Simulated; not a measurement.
# Magnetic state of ErBi from several starts, part 2 of 2

Does ErBi prefer parallel or opposed moments?

Plane-wave spin-polarised DFT; first run at PBE with U = 6 eV on Er f; each input names its own settings.

So far, largest site moment (μB): step 2 (run 1 (ferro +)) 2.95; step 3 (start 2: antiferro q=(0,0,1/2) +−) 2.96.

In doubt: a part-filled 4f shell, where there is one, can sit in one of many states (steps 4, 5), so energies may not be the lowest and differences between runs may mislead; couplings from runs with rigid moments are approximate, which bears on exchange couplings and what follows from them; derivatives with an open 4f shell can jump between states (in some of the runs), which bears on exchange couplings and what follows from them.

## 4. Run 3 (antiferro q=(0,1/2,1/2) +−)

Level of this step: PBE with U = 6 eV on Er f; plane-wave spin-polarised DFT, collinear, default PAW files, self-consistent single point.

A self-consistent run from these starting moments shows which magnetic state they lead to.

To compare like with like, the orbital state of the lowest run so far is carried over.

The cell is doubled to 4 atoms to hold this order.

This run holds the same structure in another cell (b 4.374 → 8.748 Å, c 8.748 → 7.576 Å, α 60.0 → 30.0°, β 60.0 → 54.7°).

Contents of input.yaml:

```yaml
crystal:
  lattice:
    - [0.0, 3.093, 3.093]
    - [6.186, 0.0, 6.186]
    - [6.186, 3.093, 3.093]
  atoms:
    - { symbol: Er, position: [0.5, 0.0, 0.5], spin: 3.0 }
    - { symbol: Er, position: [0.5, 0.5, 0.5], spin: -3.0 }
    - { symbol: Bi, position: [0.0, 0.0, 0.0] }
    - { symbol: Bi, position: [0.0, 0.5, 0.0] }
magnetization:
  spin_polarized: true
kpoints:
  mp_grid: { grid: [12, 6, 12] }
hamiltonian:
  xc: pbe
  hubbard:
    occupation_matrices:
      a0_more:
        matrix:
          - [0.9971, 0.0, -0.0003, 0.0001, 0.0, 0.0, 0.0001]
          - [0.0, 0.9975, 0.0, 0.0, 0.0002, 0.0, 0.0]
          - [-0.0003, 0.0, 0.9973, -0.0001, 0.0, 0.0, 0.0]
          - [0.0001, 0.0, -0.0001, 0.9972, 0.0, 0.0, -0.0003]
          - [0.0, 0.0002, 0.0, 0.0, 0.9964, -0.0003, 0.0]
          - [0.0, 0.0, 0.0, 0.0, -0.0003, 0.9974, 0.0]
          - [0.0001, 0.0, 0.0, -0.0003, 0.0, 0.0, 0.997]
      a0_less:
        matrix:
          - [0.281, 0.0001, -0.3783, 0.1115, 0.0002, 0.0001, 0.0742]
          - [0.0001, 0.9222, 0.0001, 0.0, 0.2382, 0.1129, 0.0]
          - [-0.3783, 0.0001, 0.7357, -0.074, -0.0001, 0.0, -0.1587]
          - [0.1115, 0.0, -0.074, 0.699, 0.0, 0.0001, -0.4309]
          - [0.0002, 0.2382, -0.0001, 0.0, 0.2496, -0.3548, -0.0001]
          - [0.0001, 0.1129, 0.0, 0.0001, -0.3548, 0.8298, 0.0001]
          - [0.0742, 0.0, -0.1587, -0.4309, -0.0001, 0.0001, 0.3659]
    sites:
      - { site: 0, l: f, u_eff: 6.0, starting_ns: [{ spin: up, occupation_matrix: a0_more }, { spin: down, occupation_matrix: a0_less }] }
      - { site: 1, l: f, u_eff: 6.0, starting_ns: [{ spin: up, occupation_matrix: a0_less }, { spin: down, occupation_matrix: a0_more }] }
scf:
  occupations: { method: fermi_dirac, width: 0.1 }
  lower_state_search: "off"
checkpoint:
  write: ground.run
  compress: false
  write_wavefunctions: false
  write_every: 100000
```

The run is started by

```
$ dft run input.yaml --threads 2 --pin off --max-ram 5120MiB --backend cpu --events-out ev --progress --plain --runs-dir out
```

Numbers of over 12 decimals in the logs are rounded to 6 here.

What it wrote:

```text
[...]
Crystal: 4 atoms, lattice volume = 118.359 Å³
Basis set: ecut = 420 eV, 2301 PW (Γ)
Bands: 48, of which v1, the nominal top of the filled ones, is band 37 counted from 1 (36 counted from 0)
Symmetry: 2 space group operations
k-points: 436 of 864
[...]
Starting moments: Σ|m| = 6 μB on 2 of 4 sites
[...]
Free energy (F): -48969.127369 eV
[...]
Internal energy: -48969.065495 eV  (E = F + TS)
E sigma→0 (E₀):  -48969.096432 eV
Entropy (-TS):   -0.061874 eV (-15.468 meV/atom)
Fermi energy:    12.648520 eV
[...]
--- Specified on-site occupations, and those of the state reported ---
  electrons in the specified blocks: 22.1262 specified, 22.1288 found
[...]
Occupation matrices written to <dir>
[key lines of the parts left out:]
SCF converged after 17 iterations
Magnetization: 0.0000 μB (37.0000 up, 37.0000 down)
```

Run time: 96 s. Hardware: 2 threads of Arm Neoverse V2, shared host; peak memory 3.4 GiB.

Site moment by atom:

```
atom  site moment (μB)
 Er1              2.96
 Er2             -2.96
 Bi3              0.01
 Bi4             -0.01
```

The run ends antiferromagnetic, with moments up to 2.96 μB, 0.186 meV an atom below the first run in free energy.

## 5. Order 4, typed as ferro +

A self-consistent run from these starting moments shows which magnetic state they lead to.

An open shell under U can end in several orbital states, so this order is run again from the occupation matrices of the lowest run so far.

input.yaml: that of step 4 with these lines changed.

```diff
@@ -3,9 +3,7 @@
     - [0.0, 3.093, 3.093]
-    - [6.186, 0.0, 6.186]
-    - [6.186, 3.093, 3.093]
+    - [3.093, 0.0, 3.093]
+    - [3.093, 3.093, 0.0]
   atoms:
-    - { symbol: Er, position: [0.5, 0.0, 0.5], spin: 3.0 }
-    - { symbol: Er, position: [0.5, 0.5, 0.5], spin: -3.0 }
+    - { symbol: Er, position: [0.5, 0.5, 0.5], spin: 3.0 }
     - { symbol: Bi, position: [0.0, 0.0, 0.0] }
-    - { symbol: Bi, position: [0.0, 0.5, 0.0] }
 magnetization:
@@ -13,3 +11,3 @@
 kpoints:
-  mp_grid: { grid: [12, 6, 12] }
+  mp_grid: { grid: [12, 12, 12] }
 hamiltonian:
@@ -38,3 +36,2 @@
       - { site: 0, l: f, u_eff: 6.0, starting_ns: [{ spin: up, occupation_matrix: a0_more }, { spin: down, occupation_matrix: a0_less }] }
-      - { site: 1, l: f, u_eff: 6.0, starting_ns: [{ spin: up, occupation_matrix: a0_less }, { spin: down, occupation_matrix: a0_more }] }
 scf:
```

What it wrote:

```text
[...]
Crystal: 2 atoms, lattice volume = 59.179 Å³
Basis set: ecut = 420 eV, 1139 PW (Γ)
Bands: 24, of which v1, the nominal top of the filled ones, is band 19 counted from 1 (18 counted from 0)
Symmetry: 2 space group operations
k-points: 868 of 1728
[...]
Starting moments: Σ|m| = 3 μB on 1 of 2 sites
[...]
Free energy (F): -24484.563313 eV
[...]
Internal energy: -24484.532186 eV  (E = F + TS)
E sigma→0 (E₀):  -24484.547749 eV
Entropy (-TS):   -0.031127 eV (-15.564 meV/atom)
Fermi energy:    12.650315 eV
[...]
--- Specified on-site occupations, and those of the state reported ---
  electrons in the specified blocks: 11.0631 specified, 11.0645 found
[...]
Occupation matrices written to <dir>
[key lines of the parts left out:]
SCF converged after 16 iterations
Magnetization: 2.9454 μB (19.9727 up, 17.0273 down)
```

Run time: 79 s. Hardware: 2 threads; peak memory 2.1 GiB; 2.6 min of CPU time.

The run ends ferromagnetic, with moments up to 2.95 μB.

It ends on the same state as the earlier run of this order.

## 6. Ranking

Lowest of the starts tried; no proof of the ground state. Ranking, by row:

```csv
typed order,final state,order kept,energy over the lowest (meV an atom),energy (meV a magnetic atom),largest moment (μB),net moment (μB a cell),atoms
"antiferro q=(0,0,1/2) +-",antiferromagnetic,yes,0,0,2.962,0,4
"antiferro q=(0,1/2,1/2) +-",antiferromagnetic,yes,0.393,0.786,2.957,0,4
ferro +,ferromagnetic,yes,0.579,1.157,2.951,2.945,2
```

## 7. Check by the couplings

Couplings from a run on the lowest state (rigid moments), the nearest shells, then any above a tenth of the largest J:

```csv
pair,distance (Å),mean J (meV),range within the shell (meV)
Er–Er,4.37,-0.0329,0.076
Er–Er,6.19,-0.0674,0.046
Er–Er,7.58,-0.00201,0
Er–Er,8.75,0.00109,0.0061
Er–Er,9.78,-0.00131,0.0070
```

With E = −Σ J e·e over ordered pairs, summed pair by pair out to 10.71 Å, the orders cost (meV a magnetic atom):

```csv
typed order,self-consistent,from the couplings
"antiferro q=(0,0,1/2) +-",0.0,0.0
"antiferro q=(0,1/2,1/2) +-",0.8,0.8
ferro +,1.2,1.2
```

## 8. Results

* lowest state found: antiferromagnetic (typed antiferro q=(0,0,1/2) +−)
* largest site moment in that state: 2.96 μB
* net moment a cell in that state: 0 μB
* next state: antiferromagnetic, 0.786 meV a magnetic atom higher

**Reading.** Of the runs that finished, the antiferromagnetic state from the start «antiferro q=(0,0,1/2) +−» lies lowest, with moments up to 2.96 μB, 0.79 meV a magnetic atom below the next, another antiferromagnetic state. The two lowest states lie so close that the mesh, the functional or spin–orbit coupling could swap them. The moments on Er change by no more than 1 % between the orders, so they keep their size. A coupling run on the lowest state with moments reads a negative rotation (-0.48 meV a cell at q = (-0.50, 0.00, 0.00) of its cell, a point of a coarse mesh), so another order, collinear or not, may lie lower; for orders in the ranking the self-consistent energies outweigh this reading. The couplings rank the orders as the self-consistent runs do; the largest miss is 0.0353 meV, on an order at 0.786 meV.

What this leaves open: Only free energies at a smearing of 0.1 eV are compared; with states at the Fermi level the differences shift at zero width. Only 3 distinct collinear end states were compared; further patterns, canted and longer-period orders are not in the ranking. The cell is a database entry; whether it is the phase that this substance takes at low temperature was not checked, so the results belong to this structure alone. The program's own search for lower states was off in the run that this rests on. Open f shells have many stationary orbital fillings and no spin–orbit coupling acts here, so the state need not be the lowest and spin-only moments miss the orbital part.

[Logs and program files are shortened in this print: banners, set-up blocks, solver, clock and traceback lines can be left out without a mark of their own.]

[Logs are printed without paths, hosts, clocks, repeated set-up lines and the standing remarks that a program may print on its own settings, such as how far it seeks lower states.]

[Hosts, paths, dates, database ids (printed as entryN), source tags and the programs' standing remarks are cut or masked in the printed files.]

[Where a cell is said to come from a database of computed structures, the database is the Materials Project.]
